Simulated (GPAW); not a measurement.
# Angle-resolved view of monolayer T-TaSe2, part 5 of 5

How far below the vacuum do the levels of monolayer T-TaSe2 lie, and where along the normal do they sit? The plain 1×1 cell leaves out the charge-density wave that the real sheet forms. Spin–orbit coupling is left out of the bands unless a step names it.

GPAW 26.7.0; DFT, PBEsol, PAW datasets of GPAW, plane waves, scalar-relativistic.

So far. Step 4 (Bands by layer): The largest force component on a free atom is 0.005 eV/Å, so the atoms are at rest for these settings too. The starting moments died away, so the state found is non-magnetic. Step 5 (Maps in the surface zone): In the map at +0.00 eV the intensity peaks 0.00 Å⁻¹ from the map's centre (the map runs past the first zone), and 15 % of the points pass 30 % of that peak; the grid step of 0.13 Å⁻¹ is coarse against sharp contours.

## (6) Another try

In this try the input is made faulty on purpose, to show what that does.

This step: DFT, PBEsol, PAW datasets of GPAW, plane waves, scalar-relativistic; changed: nbands = 0 (GPAW 26.7.0).

The input, run.py:

```python
import json
import numpy as np
from ase import Atoms
from ase.parallel import paropen
from gpaw import GPAW, PW, FermiDirac, Mixer, MixerDif, setup_paths

setup_paths.insert(0, '.')
atoms = Atoms(['Se', 'Ta', 'Se'],
              cell=[[3.492971, 0.0, 0.0], [-1.746485, 3.025002, 0.0], [0.0, 0.0, 18.269615]],
              scaled_positions=[[0.666667, 0.333333, 0.589151], [-0.0, 0.0, 0.500003], [0.333333, 0.666667, 0.410862]],
              pbc=(True, True, True),
              magmoms=[0.0, -0.6, 0.0])
params = dict(mode=PW(420),
              xc='PBEsol',
              kpts={'size': (12, 12, 1), 'gamma': True},
              occupations=FermiDirac(0.05),
              nbands=-0,
              maxiter=100,
              txt='gs.txt',
              mixer=MixerDif(0.05, 8, 80))
atoms.calc = calc = GPAW(**params)
atoms.get_potential_energy()
ef = calc.get_fermi_level()
nk, ns = len(calc.get_ibz_k_points()), calc.get_number_of_spins()
out = dict(free=atoms.get_potential_energy(force_consistent=True), ef=ef, nel=calc.get_number_of_electrons(), cell=atoms.cell[:], frac=atoms.get_scaled_positions(wrap=False),
           eig=[[calc.get_eigenvalues(k, s) for k in range(nk)] for s in range(ns)], forces=atoms.get_forces(apply_constraint=False), moments=atoms.get_magnetic_moments())
out['v'] = calc.get_electrostatic_potential().mean(axis=(0, 1))
dos = calc.dos(shift_fermi_level=False)
e = ef + np.arange(-30, 12, 0.05)
out['e'], out['dos'] = e - ef, dos.raw_dos(e, width=0.15)
with paropen('out.json', 'w') as f:
    json.dump(out, f, default=lambda a: a.tolist())
```

On the command line:

```sh
> gpaw-setup -f PBEsol Se > setup.log
> gpaw-setup -f PBEsol Ta > setup.log
> OMP_NUM_THREADS=1 mpirun -n 4 gpaw python run.py > run.log
```

Numbers of over 12 decimals in the logs are rounded to 6 here.

What it wrote:

```text
__  _  _
 | _ |_)|_||  |
 |__||  | ||/\| - 26.7.0

units:  Angstrom and eV
cores:  4
OpenMP: True

Versions:

Paths:

Git-hashes:

OMP_NUM_THREADS: 1

Environment variables:
  GPAW_CPUPY:          False
  GPAW_DEBUG:          False
  GPAW_MPI_BACKEND:    cgpaw
  GPAW_MPI_OPTIONS:    None
  GPAW_NO_C_EXTENSION: False
  GPAW_NO_GPU_MPI:     False
  GPAW_TRACE:          False
  GPAW_USE_GPUS:       False

Input parameters:
  mode=PW(ecut=420.0),
  kpts=MonkhorstPack(size=(12, 12, 1), gamma=True),
  maxiter=100,
  mixer=Pulay(name='pulay', nmaxold=8, beta=0.05, weight=80, sigma=0.015, g_ss=None),
  nbands=0,
  occupations=Occupations(name='fermi-dirac', width=0.05, fixmagmom=False),
  xc=XC(name='PBEsol')

Diagonalizing LCAO Hamiltonian
Converting LCAO to pw mode

            Se

       Ta
         Se

Atoms  # Å, Bohr magnetons
|   | symbol |         x |        y |         z |    initial magnetic moments |
|---|--------|-----------|----------|-----------|-----------------------------|
| 0 |     Se |  1.746487 | 1.008333 | 10.763562 | ( 0.0000,  0.0000,  0.0000) |
| 1 |     Ta |  0.000000 | 0.000000 |  9.134862 | ( 0.0000,  0.0000, -0.6000) |
| 2 |     Se | -0.000001 | 2.016669 |  7.506291 | ( 0.0000,  0.0000,  0.0000) |

Unit cell  # Å
| periodic |         x |        y |         z |   lengths |     angles |
|----------|-----------|----------|-----------|-----------|------------|
|      yes |  3.492971 | 0.000000 |  0.000000 |  3.492971 |  90.000000 |
|      yes | -1.746485 | 3.025002 |  0.000000 |  3.492971 |  90.000000 |
|      yes |  0.000000 | 0.000000 | 18.269615 | 18.269615 | 119.999990 |

Number of symmetries: 1
Symmetry operations  # r_c * U_cc + t_c -> r_c
|   | kind |            matrix            |
|---|------|------------------------------|
| 0 |  E   |  1, 0, 0,  0, 1, 0,  0, 0, 1 |

BZ-sampling:
  Number of BZ points: 144
  Number of IBZ points: 74

  Monkhorst-Pack size: [12, 12, 1]
  Monkhorst-Pack shift: [0.041667, 0.041667, 0.0]

K-points  # in reciprocal-cell coordinates
|     |                                coordinates |     weight |
|-----|--------------------------------------------|------------|
|   0 | ( -0.00000000,  -0.00000000,   0.00000000) | 0.00694444 |
|   1 | ( -0.00000000,   0.08333333,   0.00000000) | 0.01388889 |
|   2 | ( -0.00000000,   0.16666667,   0.00000000) | 0.01388889 |
|   3 | ( -0.00000000,   0.25000000,   0.00000000) | 0.01388889 |
|   4 | ( -0.00000000,   0.33333333,   0.00000000) | 0.01388889 |
|   5 | ( -0.00000000,   0.41666667,   0.00000000) | 0.01388889 |
|   6 | ( -0.00000000,   0.50000000,   0.00000000) | 0.00694444 |
|   7 | (  0.08333333,  -0.41666667,   0.00000000) | 0.01388889 |
|   8 | (  0.08333333,  -0.33333333,   0.00000000) | 0.01388889 |
|   9 | (  0.08333333,  -0.25000000,   0.00000000) | 0.01388889 |
| ... |                                            |            |
|  73 | (  0.50000000,   0.50000000,   0.00000000) | 0.00694444 |

Plane wave coefficients: 3800
Cutoff: 420.0 eV

Spin-components: 2 (collinear spins)
Bands:           13
Projectors:      16
Spin-degeneracy: 1
Datatype:        complex128

  Storage: CPU
  Wave functions: 115_840_192 bytes (28_960_048 per core)
  Projectors: 102_474_016 bytes (25_618_504 per core)

Parallelization:
  kpt:    4
  domain: 1
  band:   1

Density:
  Valence electrons: 25.0
  Components: 2
  Grid points: [18 18 90]
  Charge: 0.0  # |e|

Potential:
  Grid points: [18 18 90]

species:
  Se:
    name:    Selenium
    Z:       34.0
    valence: 6
    core:    28
    charge:  0.0  # [|e|]
    compensation charges:
      type: gauss
      rc: 0.27  # [Å]
      lmax: 2
    cutoffs:
      filter: 1.77  # [Å]
      core: 2.67  # [Å]
    projectors
    | kind |    occ | energy [eV] | rcut [Å] |
    |------|--------|-------------|----------|
    |   4s |  2.000 |     -17.281 |    0.847 |
    |   4p |  4.000 |      -6.511 |    1.005 |
    |    s |        |       9.930 |    0.847 |
    |    p |        |      20.700 |    1.005 |
    |    d |        |       0.000 |    0.847 |

    Using partial waves for Se as LCAO basis

  Ta:
    name:    Tantalum
    Z:       73.0
    valence: 13
    core:    60
    charge:  0.0  # [|e|]
    compensation charges:
      type: gauss
      rc: 0.42  # [Å]
      lmax: 2
    cutoffs:
      filter: 2.36  # [Å]
      core: 3.45  # [Å]
    projectors
    | kind |    occ | energy [eV] | rcut [Å] |
    |------|--------|-------------|----------|
    |   5s |  2.000 |     -72.818 |    1.365 |
    |   6s |  2.000 |      -5.457 |    1.365 |
    |   5p |  6.000 |     -39.444 |    1.349 |
    |   6p |  0.000 |      -1.369 |    1.349 |
    |   5d |  3.000 |      -3.632 |    1.307 |
    |    d |        |      23.579 |    1.307 |

    Using partial waves for Ta as LCAO basis

Reference energy: -556162.803519  # eV

eigensolver:
  PPCG
  Converge bands: occupied
  niter=2

density mixing:
  Pulay-Mixer
  Linear mixing parameters: 0.05
  Old densities: 8
  Fourier metric: weight=80, sigma=0.015

occupation numbers:
  Fermi-Dirac:
    width: 0.0500  # eV

poisson solver:
  ecut: 3360.0  # eV

xc functional:
  name: PBEsol with 2 nearest neighbor stencil

Initialization done in: 1.880 s

convergence criteria:
- Maximum [total energy] change in last 3 cyles: 0.0005 eV / valence electron
- Maximum integral of absolute [dens]ity change: 0.0001 electrons / valence electron
- Maximum integral of absolute [eigenst]ate change: 4e-08 eV^2 / valence electron
maximum number of iterations: 100

SCF iterations
|iter     |     time |      energy | eigst |  dens |  magmom |
|---------|----------|-------------|-------|-------|---------|
|iter:   1|       0s |  -20.881375 | +0.09 |       |  -0.5990|
|iter:   2|       4s |  -20.833299 | -1.49 | -1.07 |  -0.5775|
|iter:   3|       7s |  -20.648431 | -0.92 | -1.11 |  -0.4719|
|iter:   4|      11s |  -20.622394 | -2.12 | -1.30 |  -0.4199|
|iter:   5|      14s |  -20.611284 | -1.74 | -1.38 |  -0.2614|
|iter:   6|      17s |  -20.608790 | -3.00 | -1.70 |  -0.2637|
|iter:   7|      21s |  -20.607748c| -2.83 | -1.71 |  -0.1356|
|iter:   8|      24s |  -20.608154c| -3.44 | -2.27 |  -0.1280|
|iter:   9|      28s |  -20.608807c| -3.65 | -2.30 |  -0.1043|
|iter:  10|      32s |  -20.609499c| -3.85 | -2.40 |  -0.0686|
|iter:  11|      36s |  -20.609539c| -4.41 | -2.64 |  -0.0676|
|iter:  12|      39s |  -20.609771c| -4.57 | -2.66 |  -0.0562|
|iter:  13|      43s |  -20.609876c| -4.78 | -2.71 |  -0.0494|
|iter:  14|      46s |  -20.610126c| -4.36 | -2.80 |  -0.0304|
|iter:  15|      50s |  -20.610200c| -4.89 | -2.95 |  -0.0219|
|iter:  16|      53s |  -20.610264c| -4.81 | -3.11 |  -0.0122|
|iter:  17|      57s |  -20.610281c| -5.17 | -3.23 |  -0.0088|
|iter:  18|      60s |  -20.610297c| -4.97 | -3.36 |  +0.0002|
|iter:  19|      64s |  -20.610299c| -5.67 | -3.61 |  -0.0012|
|iter:  20|      67s |  -20.610305c| -5.26 | -3.73 |  +0.0009|
|iter:  21|      70s |  -20.610303c| -6.08 | -3.74 |  -0.0007|
|iter:  22|      74s |  -20.610303c| -6.16 | -3.95 |  -0.0004|
|iter:  23|      78s |  -20.610303c| -7.00 | -4.23c|  -0.0004|
|iter:  24|      82s |  -20.610304c| -6.63 | -4.24c|  +0.0004|
|iter:  25|      85s |  -20.610304c| -7.24 | -4.26c|  +0.0003|
|iter:  26|      87s |  -20.610304c| -7.54c| -4.53c|  +0.0002|

Converged in 26 steps
SCF loop duration: 90.431 s (3.478 s/step)
Energy contributions relative to reference atoms: (reference = -556162.803519)

Energy contributions:
  Kinetic:          20.468869
  Coulomb:         -21.901217
  Zero:             -0.376269
  External:          0.000000
  Xc:              -18.795639
  Entropy:          -0.012095
  Spinorbit:         0.000000
  ----------------------------
  Free energy:     -20.616351
  Extrapolated:    -20.610304

dipole moment: (-6.275054, -10.868773, 0.000115)  # |e|*Ang

Total magnetic moment: (0.000000, 0.000000, 0.000172)

Local magnetic moments
|        x |        y |        z |
|----------|----------|----------|
| 0.000000 | 0.000000 | 0.000012 |  # Se   0
| 0.000000 | 0.000000 | 0.000136 |  # Ta   1
| 0.000000 | 0.000000 | 0.000012 |  # Se   2

Fermi level: -0.433
Eigenvalues  # (at kpt = [-0.000, -0.000, 0.000])
| band index |      eig [eV] | occ [0-1] |      eig [eV] | occ [0-1] |
|------------|---------------|-----------|---------------|-----------|
|          0 |       -69.071 |     1.000 |       -69.071 |     1.000 |
|        ... |               |           |               |           |
|          4 |       -15.071 |     1.000 |       -15.071 |     1.000 |
|          5 |       -13.904 |     1.000 |       -13.904 |     1.000 |
|          6 |        -6.425 |     1.000 |        -6.425 |     1.000 |
|          7 |        -3.661 |     1.000 |        -3.661 |     1.000 |
|          8 |        -3.661 |     1.000 |        -3.661 |     1.000 |
|          9 |        -2.846 |     1.000 |        -2.846 |     1.000 |
|         10 |        -0.585 |     0.954 |        -0.585 |     0.954 |
|         11 |        -0.585 |     0.954 |        -0.585 |     0.954 |
|         12 |        -0.320 |     0.095 |        -0.320 |     0.095 |

No gap
No difference between direct/indirect transitions

Forces  # eV/Ang
|        x |        y |        z |
|----------|----------|----------|
|  0.00080 | -0.00041 |  0.00702 |  # Se   0
| -0.00000 |  0.00000 |  0.00136 |  # Ta   1
| -0.00081 |  0.00041 | -0.00849 |  # Se   2

Force computation time: 0.219  # s
```

It took 95 s on 4 MPI ranks of Arm Neoverse V1, shared host; 6.3 min of CPU time.

The run finished. A setting was moved off its sound value on purpose, so it serves as a test and not as the result.

The fault put into the input: too few bands (nbands = 0).

The two runs compared:

| quantity | this run | sound run | difference |
| --- | --- | --- | --- |
| free energy (eV) | -20.616 | -20.616 | 8.2e-5 |
| Fermi energy (eV) | -0.43278 | -0.43370 | 9.2e-4 |
| absolute magnetization (μB) | 1.600e-4 | 7.694e-4 | -6.1e-4 |
| work function, upper face (eV) | 4.7165 | 4.7174 | -9.0e-4 |
| work function, lower face (eV) | 4.7165 | 4.7174 | -9.0e-4 |
| DOS at the Fermi level (states/eV/cell) | 1.492 | 1.526 | -0.0340 |

## (7) Summary of results

| Quantity | Value |
| --- | --- |
| work function | 4.72 eV |

In words: The Fermi level of monolayer T-TaSe2 lies 4.72 eV below the vacuum. The structure comes from a computed Materials Project entry, not from a measurement. This material forms a charge-density wave below an ordering temperature, which the 1×1 cell can't hold. The in-plane lattice is the parent's, not this functional's own. Small or evenly spaced maxima in the DOS and spectra can be ripples of the k-mesh. Spin–orbit coupling is left out, which matters for the heavy atoms here.

[Logs are printed without paths, hosts, clocks, repeated set-up lines and the standing remarks that a program may print on its own settings, such as how far it seeks lower states.]

[Hosts, paths, dates, database ids (printed as entryN), source tags and the programs' standing remarks are cut or masked in the printed files.]

[Maps of the electrostatic potential energy from the unnamed code leave out the sawtooth potential of an applied field or a dipole correction, so their vacuum need not be flat; work functions include it.]
